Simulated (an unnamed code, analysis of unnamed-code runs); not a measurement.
# Capture and optical transitions at V_H in MgH2 (P4_2/mnm) (+1/0)

How strongly does a change of charge at V_H couple to the lattice of MgH2 (P4_2/mnm)? We take a cell of 216 host atoms with 1 H taken out, with the states relaxed beforehand.

Program: the unnamed code. Level of theory: plane-wave PAW DFT, PBEsol; two charge states of a defect supercell on the line between their minima, with what follows for optical transitions and capture. Results are calculated unless marked as measured.

This is a report of a sequence of runs, with most program output left out.

## Step 1: Starting point

The cell holds 215 atoms: 72 Mg and 143 H. Its edges and angles: a = 16.181 Å, b = 16.181 Å, c = 12.663 Å, α = 54.1°, β = 54.1°, γ = 71.9°. It derives from MgH2 (space group P4_2/mnm). Nearest the centre at fractional (0.315, 0.518, 0.625): Mg108 at 1.91 Å, Mg40 at 1.96 Å, Mg134 at 1.96 Å, H47 at 2.45 Å, H113 at 2.72 Å, H112 at 2.72 Å, H116 at 2.73 Å, H45 at 2.73 Å.

Screening for the image-charge correction: ε∞ = (4.16, 4.16, 4.21), ε0 = (11.89, 11.89, 8.50), from a response run on this crystal (DFPT, PBEsol) at that run's own cell.

The cell's shortest repeat is 12.7 Å.

Found beforehand by place-levels on the two relaxed states: the level (+1/0) lies 2.46 eV above the valence top of a gap of 3.47 eV (PBEsol).

## Step 2: Charge 0 at its own minimum

This point is the zero of the line: the relaxed structure of the state that holds the electron.

Input file cc1.q0_M1.l0/input.yaml:

```yaml
crystal:
  lattice:
    - [0.0, 13.43155546, 9.0232221]
    - [13.43155546, 0.0, 9.0232221]
    - [8.95437031, 8.95437031, 0.0]
  atoms:
    - { symbol: Mg, position: [0.08353112051, 0.08311772675, 0.12473552805] }
    - { symbol: Mg, position: [0.25019267001, 0.24989233871, 0.37467929199] }
[... 9 atom lines left out ...]
    - { symbol: H, position: [0.18476952447, 0.31498718091, 0.12523781707] }
[... 1 atom line left out ...]
    - { symbol: Mg, position: [0.24969491181, 0.25029387401, 0.87470449314] }
[... 9 atom lines left out ...]
    - { symbol: H, position: [0.18483795705, 0.3149858307, 0.62454635697] }
[... 1 atom line left out ...]
    - { symbol: Mg, position: [0.25072751879, 0.58282684296, 0.37540310639] }
[... 11 atom lines left out ...]
    - { symbol: Mg, position: [0.25077321241, 0.58278273161, 0.87374376079] }
[... 1 atom line left out ...]
    - { symbol: Mg, position: [0.16592292163, 0.49880667841, 0.75114891927] }
[... 1 atom line left out ...]
    - { symbol: H, position: [0.16737762006, 0.49846182745, 0.59832310403] }
    - { symbol: H, position: [0.14761176744, 0.35056534606, 0.87605699217] }
[... 1 atom line left out ...]
    - { symbol: H, position: [0.16773802372, 0.49864896354, 0.90197609121] }
    - { symbol: H, position: [0.01798252077, 0.48161991367, 0.87508755649] }
    - { symbol: H, position: [0.18654341291, 0.64699991701, 0.6245799097] }
[... 6 atom lines left out ...]
    - { symbol: H, position: [0.14916735563, 0.68434933861, 0.37546163158] }
[... 5 atom lines left out ...]
    - { symbol: Mg, position: [0.08371435612, 0.74984179117, 0.62458787789] }
[... 5 atom lines left out ...]
    - { symbol: H, position: [0.14920796695, 0.68430975264, 0.87376292692] }
[... 28 atom lines left out ...]
    - { symbol: H, position: [0.51735554543, 0.31620618617, 0.6246620234] }
[... 1 atom line left out ...]
    - { symbol: Mg, position: [0.58327491267, 0.58387083686, 0.37441676887] }
    - { symbol: Mg, position: [0.33336013253, 0.33336882429, -0.00016129099] }
    - { symbol: Mg, position: [0.50017081783, 0.50018854475, 0.24933264869] }
[... 5 atom lines left out ...]
    - { symbol: H, position: [0.49931852329, 0.50131217903, 0.40144844829] }
    - { symbol: H, position: [0.35183898633, 0.48171502321, 0.37332628178] }
    - { symbol: H, position: [0.51849536886, 0.64874627505, 0.12401883545] }
    - { symbol: Mg, position: [0.41565417625, 0.41792392183, 0.62455985135] }
[... 1 atom line left out ...]
    - { symbol: Mg, position: [0.33341098385, 0.33335053897, 0.49955826008] }
    - { symbol: Mg, position: [0.50022645973, 0.50012539533, 0.74958656337] }
    - { symbol: H, position: [0.33213817179, 0.33439621663, 0.8476586332] }
    - { symbol: H, position: [0.49889393325, 0.50103051046, 0.59762089141] }
    - { symbol: H, position: [0.48202621448, 0.35150958391, 0.87389222842] }
[... 1 atom line left out ...]
    - { symbol: H, position: [0.33256760755, 0.33467703354, 0.65148611632] }
[... 1 atom line left out ...]
    - { symbol: H, position: [0.35186632069, 0.48164847826, 0.87591178698] }
    - { symbol: H, position: [0.5185611833, 0.64866857784, 0.6246613276] }
[... 4 atom lines left out ...]
    - { symbol: H, position: [0.33489447662, 0.66588202434, 0.34713045749] }
[... 1 atom line left out ...]
    - { symbol: H, position: [0.48300065464, 0.68589797974, 0.37313133181] }
[... 3 atom lines left out ...]
    - { symbol: H, position: [0.3519871959, 0.81556480683, 0.3740872145] }
[... 3 atom lines left out ...]
    - { symbol: Mg, position: [0.33475579248, 0.6675985986, 0.49800155719] }
[... 5 atom lines left out ...]
    - { symbol: H, position: [0.3351517696, 0.6661966736, 0.65077536631] }
[... 74 atom lines left out ...]
    - { symbol: H, position: [0.85154064668, 0.98203071427, 0.62455055103] }
  host:
    repeats: [3, 3, 2]
    atoms:
      - { symbol: Mg, position: [0.25, 0.25, 0.25] }
      - { symbol: Mg, position: [0.75, 0.75, 0.75] }
      # ... 10 more atoms of the perfect host
basis:
  ecutwfc: 420
  xc_grid: 2
hamiltonian:
  xc: pbesol
kpoints:
  mp_grid: { grid: [1, 1, 1] }
magnetization:
  spin_polarized: true
  initial_magnetization: 1
  spin_locking: { lock_magnetization: hard }
scf:
  occupations: { method: fermi_dirac, width: 0.01 }
  max_iter: 100
output:
  forces: true
  charged_corrections:
    epsilon: [4.16, 4.16, 4.21]
    static_epsilon: [11.89, 11.89, 8.5]
    defect_position: [0.315181, 0.518152, 0.625]
  eigenvalues: true
checkpoint:
  read: "../q0_M1.relax_smeared.run"
  write: "../cc1.q0_M1.l0.run"
  compress: false
  write_wavefunctions: false
  write_every: 100000
```

Launch:

```
$ dft run input.yaml --threads 4 --pin off --max-ram 15073MiB --backend cpu --events-out ev --progress --plain --runs-dir out
```

Wall time 48 s (4 threads of Arm Neoverse V2, shared host); peak memory 6.3 GiB.

## Step 3: The two energy curves

To see how much energy the lattice takes up, both states are solved on one line of structures that joins their minima and runs past them.

Structures on the straight line R(λ) = R₀ + λ (R₁ − R₀), with the centre of mass held: λ = 0 is the minimum of charge 0, λ = 1 that of charge +1. Each run starts from a saved state.

One of them, charge +1, at λ = -0.4:

cc1.qp1.lm0.4/input.yaml differs from cc1.q0_M1.l0/input.yaml in the positions (at λ = -0.4) and in:

```yaml
total_charge: 1
output:
  forces: true
  charged_corrections:
    epsilon: [4.16, 4.16, 4.21]
    static_epsilon: [11.89, 11.89, 8.5]
    defect_position: [0.315181, 0.518152, 0.625]
checkpoint:
  read: "../qp1.relax_smeared.run"
  write: "../cc1.qp1.lm0.4.run"
  compress: false
  write_wavefunctions: false
  write_every: 100000
```

Left out against it: magnetization.

Wall time 51 s (4 threads); peak memory 3.6 GiB; 3.3 min of CPU time.

One of them, charge 0, moment 1, at λ = -0.4:

The input cc1.q0_M1.lm0.4/input.yaml has the atoms of cc1.qp1.lm0.4/input.yaml; these sections differ:

```yaml
magnetization:
  spin_polarized: true
  initial_magnetization: 1
  spin_locking: { lock_magnetization: hard }
checkpoint:
  read: "../q0_M1.relax_smeared.run"
  write: "../cc1.q0_M1.lm0.4.run"
  compress: false
  write_wavefunctions: false
  write_every: 100000
```

Left out against it: total_charge.

Wall time 2.3 min (4 threads); peak memory 6.4 GiB.

All points, each state counted from its own lowest energy (eV):

```tsv
λ	Q (amu½ Å)	charge +1	charge 0, moment 1
-0.4	-1.164	1.6217	0.1572
0	0.000	0.8227	0.0000
0.5	1.455	0.2036	0.1969
1	2.910	0.0000	0.6989
1.4	4.074	0.1280	1.1348 *
```

A star marks a point that may lie on another electronic state: levels at the Fermi energy are partly filled, the spin density has changed much against the state's minimum, or the energy drops under the curve of the other points.

The 10 points took 13 min together, 51 s each at the median.

On a common scale the upper curve is charge +1 with an electron at the conduction bottom, so its minimum is set 1.01 eV (gap less level) over that of charge 0.

## Step 4: Analysis of the line

Each curve is fitted by a parabola E = ½ Ω² Q² through its own minimum; ħΩ is the phonon energy of the one effective mode and S = relaxation energy / ħΩ its Huang–Rhys factor.

Starred points are left out of the fits.

ΔQ = 2.910 amu½ Å, ΔR = 0.779 Å, so the mode's mass is 13.9 amu. Point groups read at 0.1 Å tolerance: 2 (lower state), 2 (upper state).

```tsv
state	ħΩ (meV)	relaxation energy (eV)	S	largest miss of the parabola (meV)
charge +1	28.6	0.823	28.81	4.2
charge 0, moment 1	26.5	0.699	26.39	43.5
```

The fit is rough: for the lower state it misses by up to 43 meV, the two points next to the minimum give ħΩ = 29 meV, and relaxation energy and ΔQ alone give 26 meV.

Move from the lower to the upper state's minimum by atom:

```tsv
atom	x (Å)	y (Å)	z (Å)	size
Mg108	-0.220	0.219	0.000	0.310
Mg40	0.179	-0.179	-0.154	0.296
Mg134	0.179	-0.178	0.154	0.296
H95	-0.125	0.124	0.000	0.176
H46	0.058	-0.061	-0.154	0.176
H130	0.059	-0.060	0.153	0.175
H105	0.077	-0.050	-0.073	0.117
Mg182	-0.081	0.080	0.022	0.116
H112	0.048	-0.076	0.072	0.115
Mg87	-0.081	0.080	-0.023	0.116
H113	0.045	-0.071	-0.066	0.107
H116	0.071	-0.045	0.066	0.107
```

## Step 5: Vertical changes of charge, corrected

In an optical transition the ions can't follow, so only the electrons screen the change of charge; place-levels corrects the end points with that in mind.

Input file cc1.vertical.yaml:

```yaml
host:
  run: host.point.run
  levels_from: { run: edges.point.run }
states: [qp1.point.run, q0_M1.point.run]
geometry_from:
  qp1.point.run: qp1.relax_smeared.run
  q0_M1.point.run: q0_M1.relax_smeared.run
  host.point.run: host.relax.run
  cc1.qp1.l1.run: qp1.relax_smeared.run
  cc1.q0_M1.l0.run: q0_M1.relax_smeared.run
chemical_potentials:
  H:
    energy: -15.609288
    dataset: "<sha256 of the dataset>"
epsilon: [4.16, 4.16, 4.21]
static_epsilon: [11.89, 11.89, 8.5]
vertical:
  - { from: cc1.qp1.l1.run, to: cc1.q0_M1.l1.run, alignment: { sites: { defect_position: [0.315181, 0.518152, 0.625] } } }
  - { from: cc1.q0_M1.l0.run, to: cc1.qp1.l0.run, alignment: { sites: { defect_position: [0.315181, 0.518152, 0.625] } } }
```

Launch:

```
$ dft place-levels cc1.vertical.yaml -- --threads 4 --pin off --max-ram 15073MiB
```

The job ended after 0.59 s (4 threads).

Vertical changes of charge, corrected (eV). The first two columns give the cost with the electron taken from or given to that edge; the vertical level is the first column, with its sign turned where an electron leaves. One-particle levels count from the valence top, with their correction in brackets; a star marks one that the program finds not clear of the host's bands.

```tsv
charges	cost, electron at the valence top	cost, electron at the conduction bottom	correction	one-particle level, first charge	second charge
+1 to 0	3.37	-0.10	0.07	2.95 (-0.28)	3.88 (+0.42) *
0 to +1	-1.42	2.06	0.36	2.17 (+0.00)	0.84 (-0.73)
```

## Step 6: Orbitals for the electron–phonon coupling

The coupling needs overlaps of orbitals at neighbouring structures, which the program takes from norm-conserving runs with a tight threshold. They are made at the minimum of charge 0, the less charged state, and at four steps along the line, two short and two twice as long. The cutoff is set under the files' recommended 1143 eV to save time; its effect on the coupling is not tested here.

The input cc1.nc0/input.yaml has the atoms of cc1.q0_M1.l0/input.yaml; these sections differ:

```yaml
crystal:
  symmetry: { detect: false }
basis:
  xc_grid: 2
  ecutwfc: 820
hamiltonian:
  xc: pbesol
  pseudopotentials: { kind: nc }
scf:
  occupations: { method: fermi_dirac, width: 0.01 }
  max_iter: 120
  lower_state_search: "off"
  n_extra_bands: 109
  convergence: { dr2_threshold: "1.0e-12 eV" }
output:
  orbitals: { bands: [v30, c30], seedname: "../cc1.nc0" }
  eigenstates: { localisation: true }
checkpoint:
  write: "../cc1.nc0.run"
  compress: false
  write_wavefunctions: true
  write_every: 100000
```

Left out against it: crystal.host.

Launch:

```
$ dft run input.yaml --threads 4 --pin off --max-ram 15073MiB --backend cpu --events-out ev --progress --plain --runs-dir out
```

The job ended after 4.1 min (4 threads; peak memory 12 GiB).

Levels next to the filling edge (bands from 0):

```tsv
spin	band	energy (eV)	occupation	spread over (atoms)
down	425	1.662	1.00	77.9
down	426	1.663	1.00	73.0
down	427	1.887	1.00	69.1
down	428	1.939	1.00	75.1
down	429	1.942	1.00	74.8
down	430	1.943	1.00	75.1
down	431	5.224	0.00	17.3
down	432	5.621	0.00	171.0
down	433	5.626	0.00	166.7
down	434	5.849	0.00	194.9
down	435	5.851	0.00	194.1
up	426	1.659	1.00	72.8
up	427	1.879	1.00	68.2
up	428	1.936	1.00	74.7
up	429	1.937	1.00	75.1
up	430	1.940	1.00	75.0
up	431	4.141	1.00	12.3
up	432	5.607	0.00	170.7
up	433	5.609	0.00	170.3
up	434	5.836	0.00	198.5
up	435	5.836	0.00	198.4
up	436	6.113	0.00	160.4
```

The displaced runs:

```tsv
Q (amu½ Å)	outcome	energy less the first (meV)	time
-0.2254	converged	5.89	4.4 min
-0.1127	converged	1.55	4.5 min
0.1127	converged	1.16	4.2 min
0.2254	converged	4.97	4.2 min
```

## Step 7: The coupling

The slope of the matrix element between the defect level and the band-edge states, along the line, is the coupling that drives capture.

Input file cc1.yaml:

```yaml
reference: cc1.nc0.orbitals
displaced: [cc1.nc1.orbitals, cc1.nc2.orbitals, cc1.nc3.orbitals, cc1.nc4.orbitals]
states: [v8, c8]
```

Launch:

```
$ dft overlap-orbitals cc1.yaml
```

Wall time 1.6 s (4 threads).

W = d⟨defect|H|band⟩/dQ in eV amu⁻½ Å⁻¹, root mean square over the states named: the first spread-out states under and over the defect level, with partners within 0.06 eV, five at most; they need not be the host's band edges:

```tsv
carrier	spin	defect level	edge states	|W|	|W| with the projectors' correction	fit error	slope of the defect level (same unit)
hole	up	v1	v2 v3 v4	0.00399	0.00381	1.8e-6	0.561
electron	up	v1	c1 c2	0.0207	0.0214	9.4e-6	0.561
```

The largest couplings of the defect level to single states of the window: c2 (+1.47 eV) 0.030, v5 (-2.26 eV) 0.030, c6 (+1.98 eV) 0.013, v4 (-2.21 eV) 0.0066, v6 (-2.48 eV) 0.0020.

(Part 1 of 2 ends here.)

[Logs are printed without paths, hosts, clocks, repeated set-up lines and the standing remarks that a program may print on its own settings, such as how far it seeks lower states.]

[Hosts, paths, dates, database ids (printed as entryN), source tags and the programs' standing remarks are cut or masked in the printed files.]

[For some hosts the program warned that the k-mesh of the response run may be too coarse for force constants and the static dielectric constant; such warnings are not shown here.]
